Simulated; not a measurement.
# InP (F-43m): P_i (6-fold void), q = −2

How does the lattice of InP (F-43m) respond to P_i (6-fold void) at charge −2, and which states lie at the filling edge? The model is a cell of 54 host atoms with 1 P put in.

Program: an electronic-structure code. Level of theory: plane-wave PAW DFT, r2SCAN and HSE06; relaxation and single points of a defect supercell at fixed charge in a uniform background. Results are calculated unless marked as measured.

Most raw output is cut from this account.

In doubt: the hybrid run may have settled on a false gap or state (step 4), so the values of those runs are not to be relied on.

**1. The structure**

The cell holds 55 atoms: 27 In and 28 P. Its edges and angles: a = 12.532 Å, b = 12.532 Å, c = 12.532 Å, α = 60.0°, β = 60.0°, γ = 60.0°. It derives from InP (space group F-43m). Nearest the centre at fractional (0.708, 0.208, 0.208): P55 at 0.00 Å, In45 at 2.45 Å, In39 at 2.45 Å, In43 at 2.45 Å, P40 at 2.45 Å, P44 at 2.45 Å, P38 at 2.45 Å, P2 at 3.84 Å. The cell carries charge −2.

Coordinates:

```xyz
55
Lattice="0.0000 8.8613 8.8613 8.8613 0.0000 8.8613 8.8613 8.8613 0.0000" Properties=species:S:1:pos:R:3 pbc="T T T"
In    0.0000    0.0000    0.0000
P     1.4768    1.4768    1.4768
In    2.9537    2.9537    0.0000
P     4.4307    4.4307    1.4768
In    5.9076    5.9076    0.0000
P     7.3844    7.3844    1.4768
In    2.9537    0.0000    2.9537
P     4.4307    1.4768    4.4307
In    5.9075    2.9537    2.9537
P     7.3845    4.4307    4.4307
In    8.8613    5.9076    2.9537
P    10.3383    7.3844    4.4307
In    5.9076    0.0000    5.9076
P     7.3844    1.4768    7.3844
In    8.8613    2.9537    5.9076
P    10.3383    4.4307    7.3844
In   11.8152    5.9076    5.9076
P    13.2920    7.3844    7.3844
In    0.0000    2.9537    2.9537
P     1.4768    4.4307    4.4307
In    2.9537    5.9075    2.9537
P     4.4307    7.3845    4.4307
In    5.9076    8.8613    2.9537
P     7.3844   10.3383    4.4307
In    2.9537    2.9537    5.9075
P     4.4307    4.4307    7.3845
In    5.9075    5.9075    5.9075
P     7.3845    7.3845    7.3845
In    8.8613    8.8613    5.9075
P    10.3383   10.3383    7.3845
In    5.9076    2.9537    8.8613
P     7.3844    4.4307   10.3383
In    8.8613    5.9075    8.8613
P    10.3383    7.3845   10.3383
In   11.8152    8.8613    8.8613
P    13.2920   10.3383   10.3383
In    0.0000    5.9076    5.9076
P     1.4768    7.3844    7.3844
In    2.9537    8.8613    5.9076
P     4.4307   10.3383    7.3844
In    5.9076   11.8152    5.9076
P     7.3844   13.2920    7.3844
In    2.9537    5.9076    8.8613
P     4.4307    7.3844   10.3383
In    5.9075    8.8613    8.8613
P     7.3845   10.3383   10.3383
In    8.8613   11.8152    8.8613
P    10.3383   13.2920   10.3383
In    5.9076    5.9076   11.8152
P     7.3844    7.3844   13.2920
In    8.8613    8.8613   11.8152
P    10.3383   10.3383   13.2920
In   11.8152   11.8152   11.8152
P    13.2920   13.2920   13.2920
P     3.6922    8.1228    8.1228
```

Known beforehand: the electronic dielectric constant, 11.88, and the static one, 14.87, computed on the host (DFPT, PBEsol).

The cell's shortest repeat is 12.5 Å.

Spin is on, and the cell's moment is fixed at 1 μB.

**2. Relaxation, r2SCAN**

Random displacements of about 0.05 Å break the site symmetry at the start, so that the relaxation can reach a distorted minimum if there is one. Forces are taken on a 2×2×2 shifted mesh. The cell holds 2 electrons more than the neutral one, with a uniform background that keeps it neutral on the whole. The electron count is odd, so at least one spin is unpaired; this run locks the moment at 1 μB.

File qm2_M1.relax/input.yaml:

```yaml
crystal:
  lattice:
    - [0.0, 2.95377733, 2.95377733]
    - [2.95377733, 0.0, 2.95377733]
    - [2.95377733, 2.95377733, 0.0]
  atoms:
    - { symbol: In, position: [0.0, 0.0, 0.0] }
    - { symbol: P, position: [0.25, 0.25, 0.25] }
  supercell: [3, 3, 3]
  defects:
    - { interstitial: { symbol: P, position: [0.708333, 0.208333, 0.208333] } }
total_charge: -2
basis:
  ecutwfc: 500
  xc_grid: 2
hamiltonian:
  xc: r2scan
  pseudopotentials: { kind: paw, paw: { folder: soft_1 } }
kpoints:
  mp_grid: { grid: [2, 2, 2], shift: [0.5, 0.5, 0.5] }
magnetization:
  spin_polarized: true
  initial_magnetization: 1
  spin_locking: { lock_magnetization: hard }
scf:
  occupations: { method: fixed }
  max_iter: 80
output:
  forces: true
  charged_corrections:
    epsilon: 11.88
    static_epsilon: 14.87
    defect_position: [0.708333, 0.208333, 0.208333]
relax:
  f_tol: 0.02
  max_steps: 60
  random_displacement: { amplitude: 0.05, seed: 2221 }
checkpoint:
  write: "../qm2_M1.relax.run"
  compress: false
  write_wavefunctions: true
  write_every: 100000
```

Command:

```
dft run input.yaml --threads 32 --pin off --max-ram 84787MiB --backend cuda --events-out ev --progress --plain --runs-dir out --max-vram 78GiB
```

It took 50 s on 1 × NVIDIA GB200 with 32 threads of Arm Neoverse V2, shared host; peak memory 6.1 GiB; 4.3 min of CPU time.

Step by step:

```
step  energy less that of the first step (eV)  largest force component (eV/Å)
   1                                   0.0000                          2.2422
   2                                  -1.1673                          0.4470
   3                                  -1.5112                          0.4000
   4                                  -1.6219                          0.2772
   5                                  -1.6910                          0.3151
   6                                  -1.8292                          0.5843
   7                                  -2.1224                          0.8863
   8                                  -2.5106                          0.5522
   9                                  -2.7108                          0.3293
  10                                  -2.5747                          1.1655
  11                                  -2.7532                          0.1503
  12                                  -2.7758                          0.1468
  13                                  -2.8020                          0.1203
  14                                  -2.8052                          0.1761
  15                                  -2.8317                          0.1981
  16                                  -2.8421                          0.0810
  17                                  -2.8474                          0.0666
  18                                  -2.8494                          0.0190
  19                                  -2.8494                          0.0190
```

Relaxation step 10 was tried and not accepted.

The atoms that moved most (Å, from the sites as typed, ahead of the random displacement, the mean shift of all atoms taken out):

```
atom      dx      dy      dz  length
 P55   0.141   1.257  -0.096   1.268
 P40  -0.609   0.832  -0.592   1.189
In39  -0.067  -0.380  -0.001   0.386
 In3  -0.067   0.301   0.028   0.310
 P38  -0.161  -0.233   0.025   0.284
 P16  -0.157   0.149  -0.004   0.216
In45   0.102  -0.137   0.049   0.178
In37  -0.104  -0.140  -0.013   0.175
```

The largest force component ends at 0.0190 eV/Å, within the tolerance of 0.02 eV/Å. The energy fell by 2.85 eV, counted from the randomly displaced start.

Neighbours of P55 at the end:

```
atom  distance (Å)
 P40         2.175
In45         2.438
In39         2.490
 In3         3.021
 P44         3.221
  P2         3.385
 P38         3.418
In43         3.738
```

Among the atoms that came to bonding distance: P40–P55 2.17 Å (from 2.45).

**3. Levels and charges at this geometry**

This run also reports how far each state near the gap is spread, and the spin density at the nuclei.

File qm2_M1.semi/input.yaml:

```yaml
crystal:
  checkpoint: "../qm2_M1.relax.run"
  host: checkpoint
total_charge: -2
basis:
  ecutwfc: 500
  xc_grid: 2
hamiltonian:
  xc: r2scan
  pseudopotentials: { kind: paw, paw: { folder: soft_1 } }
kpoints:
  mp_grid: { grid: [2, 2, 2], shift: [0.5, 0.5, 0.5] }
magnetization:
  spin_polarized: true
  initial_magnetization: 1
  spin_locking: { lock_magnetization: hard }
scf:
  occupations: { method: fixed }
  max_iter: 80
output:
  forces: true
  charged_corrections:
    epsilon: 11.88
    static_epsilon: 14.87
    defect_position: [0.708333, 0.208333, 0.208333]
  eigenvalues: true
  eigenstates: { localisation: true }
  efg: {}
checkpoint:
  read: "../qm2_M1.relax.run"
  write: "../qm2_M1.semi.run"
  compress: false
  write_wavefunctions: false
  write_every: 100000
```

The job ended after 7.9 s (1 × NVIDIA GB200 with 32 threads; peak memory 3.6 GiB; 2 min of CPU time).

States next to the filling edge at the first k-point, on the run's own zero (eigenstates.tsv). The participation number counts the atoms that a state is spread over, of 55; bands count from 0.

```
spin  band  energy (eV)  occupation  participation  largest share on  share
down   240        6.073        1.00           40.8               P42   0.04
down   241        6.197        1.00           24.8               P40   0.11
down   242        6.508        1.00           38.2               P16   0.04
down   243        6.574        1.00           39.2               P16   0.05
down   244        7.000        1.00            8.4               P55   0.28
down   245        7.404        1.00            7.2               P40   0.29
down   246        8.285        0.00           51.9               P20   0.02
down   247        8.516        0.00           50.7              In21   0.03
down   248        8.747        0.00           43.8               In7   0.05
down   249        8.925        0.00           50.5              In41   0.03
down   250        8.950        0.00           49.7              In17   0.03
  up   241        6.184        1.00           24.9               P40   0.11
  up   242        6.497        1.00           38.2               P14   0.04
  up   243        6.563        1.00           39.1               P16   0.05
  up   244        6.990        1.00            8.4               P55   0.28
  up   245        7.393        1.00            7.2               P40   0.29
  up   246        8.245        1.00           51.3               P20   0.03
  up   247        8.479        0.00           50.2              In21   0.03
  up   248        8.716        0.00           42.3               In7   0.05
  up   249        8.898        0.00           50.9              In41   0.03
  up   250        8.923        0.00           50.5              In17   0.03
  up   251        8.951        0.00           45.0                P4   0.04
```

The largest moments in the atoms' spheres: P20 0.01, P30 0.01, P34 0.01, P4 0.01, P8 0.01, P42 0.01 μB.

Isotropic hyperfine couplings from the contact spin densities (Fermi contact term with core polarisation, no dipolar part), the largest:

```
atom  isotope  distance from the centre (Å)  contact spin density (e/Å³)  A (MHz)
In39    115In                          2.39                         1.89    275.6
 In5    115In                          7.02                         1.73    252.1
In21    115In                          5.68                         1.72    251.0
In25    115In                          5.70                         1.70    247.9
 In9    115In                          5.66                         1.70    247.5
In35    115In                          8.16                         1.69    246.7
In27    115In                          3.90                         1.57    229.8
In13    115In                          7.04                         1.56    227.1
In43    115In                          2.50                         1.52    222.0
In37    115In                          4.99                         1.51    220.4
```

**4. Single point on the relaxed structure, HSE06**

Exact exchange opens the gap and lessens the self-interaction that spreads bound carriers; this run is a single point, since a relaxation would cost many times more. This run also reports how far each state near the gap is spread, and the spin density at the nuclei.

qm2_M1.hybm/input.yaml, as its differences from qm2_M1.semi/input.yaml of step 3:

```diff
@@ -5,6 +5,6 @@
 basis:
-  ecutwfc: 500
+  ecutwfc: 420
   xc_grid: 2
 hamiltonian:
-  xc: r2scan
+  xc: hse06
   pseudopotentials: { kind: paw, paw: { folder: soft_1 } }
@@ -29,4 +29,3 @@
 checkpoint:
-  read: "../qm2_M1.relax.run"
-  write: "../qm2_M1.semi.run"
+  write: "../qm2_M1.hybm.run"
   compress: false
```

Elapsed: 57 s, on 1 × NVIDIA GB200 with 32 threads; peak memory 5.9 GiB.

Under HSE06 at a 2×2×2 shifted mesh the largest force component on this structure is 0.08 eV/Å.

The largest moments in the atoms' spheres: P20 0.01, P4 0.01, P34 0.01, P30 0.01, In9 0.01, In39 0.01 μB.

Isotropic hyperfine couplings from the contact spin densities (Fermi contact term with core polarisation, no dipolar part), the largest:

```
atom  isotope  distance from the centre (Å)  contact spin density (e/Å³)  A (MHz)
In39    115In                          2.39                         1.69    246.9
 In9    115In                          5.66                         1.41    205.9
In21    115In                          5.68                         1.40    205.0
 In5    115In                          7.02                         1.38    201.8
In25    115In                          5.70                         1.35    197.5
```

From the caveats of place-levels on the HSE06 run of this state at a 2×2×2 shifted mesh, each cut to its opening words:

- charge −2 (1 μB): how wide its charge is, is not read beside other atoms or cores, and a band state would take no correction
- charge −2 (1 μB): a band-filling correction moves a carrier to the host's band edge, which changes its energy by -1.243 eV
- charge −2 (1 μB): its alignment with the host at atomic sites is doubtful: the mean over the far sites moves by +0.0671 eV from their farther parts to their nearer, more than [...]
- charge −2 (1 μB): the far atoms show a dipole or second moment of the defect's charge, for which the correction takes or leaves out 0.29 eV: further moments aren't read, and the [...]
- charge −2 (1 μB): filled levels lie above empty ones at the fixed electron count
- charge −2 (1 μB): flagged: frontier gap under zero transfer term shift
- charge −2 (1 μB): flagged: stability check not made

**5. Outcome**

```yaml
charge: −2
total_moment: 1.00 μB, locked in the input
energy_gained_in_the_first_finished_relaxation_of_this_state_as_set_up: 2.85 eV, from the start as set up
largest_displacement_from_the_places_given_at_the_start_r2scan: 1.27 Å
neighbours_of_p55_r2scan: P 2.17, In 2.44, In 2.49, In 3.02, P 3.22, P 3.39, P 3.42 Å
states_at_the_filling_edge_r2scan_2x2x2_shifted_mesh: highest filled above lowest empty
largest_moment_in_an_atom_s_sphere_r2scan_2x2x2_shifted_mesh: 0.01 μB on P20, 5.7 Å from the centre; 3 others come within a tenth of that
states_at_the_filling_edge_hse06_2x2x2_shifted_mesh: highest filled above lowest empty
largest_moment_in_an_atom_s_sphere_hse06_2x2x2_shifted_mesh: 0.01 μB on P20, 5.7 Å from the centre; 2 others come within a tenth of that
```

At charge −2 the cell relaxes by 2.85 eV from its start (a figure that depends in part on that start) in its first finished relaxation; after the last one (r2SCAN) atoms stand up to 1.27 Å from the places given at the start. place-levels (HSE06) holds charge −2 at 1 μB, and puts (−1/−2) at 1.38 eV (with band filling) and (−2/−3) at 3.55 eV (with band filling) above the valence top, with a gap of 1.34 eV. The energy fell by 2.849 eV from the randomly displaced start; against the sites as typed, P55 ends farthest off, by 1.27 Å, once the mean shift is taken out. P55 ends 1.27 Å from where it was put, so the defect's name tells the start alone. Under r2SCAN at a 2×2×2 shifted mesh, the highest filled level lies above the lowest empty one, over k-points or spin channels, which fixed occupations don't describe. Under r2SCAN the spin or a carrier reads as spread out; as far as it is, those hyperfine couplings shrink as the cell grows and aren't those of a centre alone. Under HSE06 at a 2×2×2 shifted mesh, the highest filled level lies above the lowest empty one, over k-points or spin channels, which fixed occupations don't describe. Under HSE06 at a 2×2×2 shifted mesh, the place-levels run that reads this state adds a band-filling term of -1.24 eV, which it does where it finds carriers beyond a band edge of the host. Under HSE06 the spin or a carrier reads as spread out; as far as it is, those hyperfine couplings shrink as the cell grows and aren't those of a centre alone. Keep in mind (r2SCAN results): r2SCAN makes the gap too small and tends to spread out bound carriers; spin–orbit coupling, which can matter with heavy atoms, is left out.

[Logs are printed without paths, hosts, clocks, repeated set-up lines and the standing remarks that a program may print on its own settings, such as how far it seeks lower states.]

[Hosts, paths, dates, database ids (printed as entryN), source tags and the programs' standing remarks are cut or masked in the printed files.]

[A defect's name tells the site on which it was built; relaxed atoms can leave that site.]

[For some hosts the program warned that the k-mesh of the response run may be too coarse for force constants and the static dielectric constant; such warnings are not shown here.]
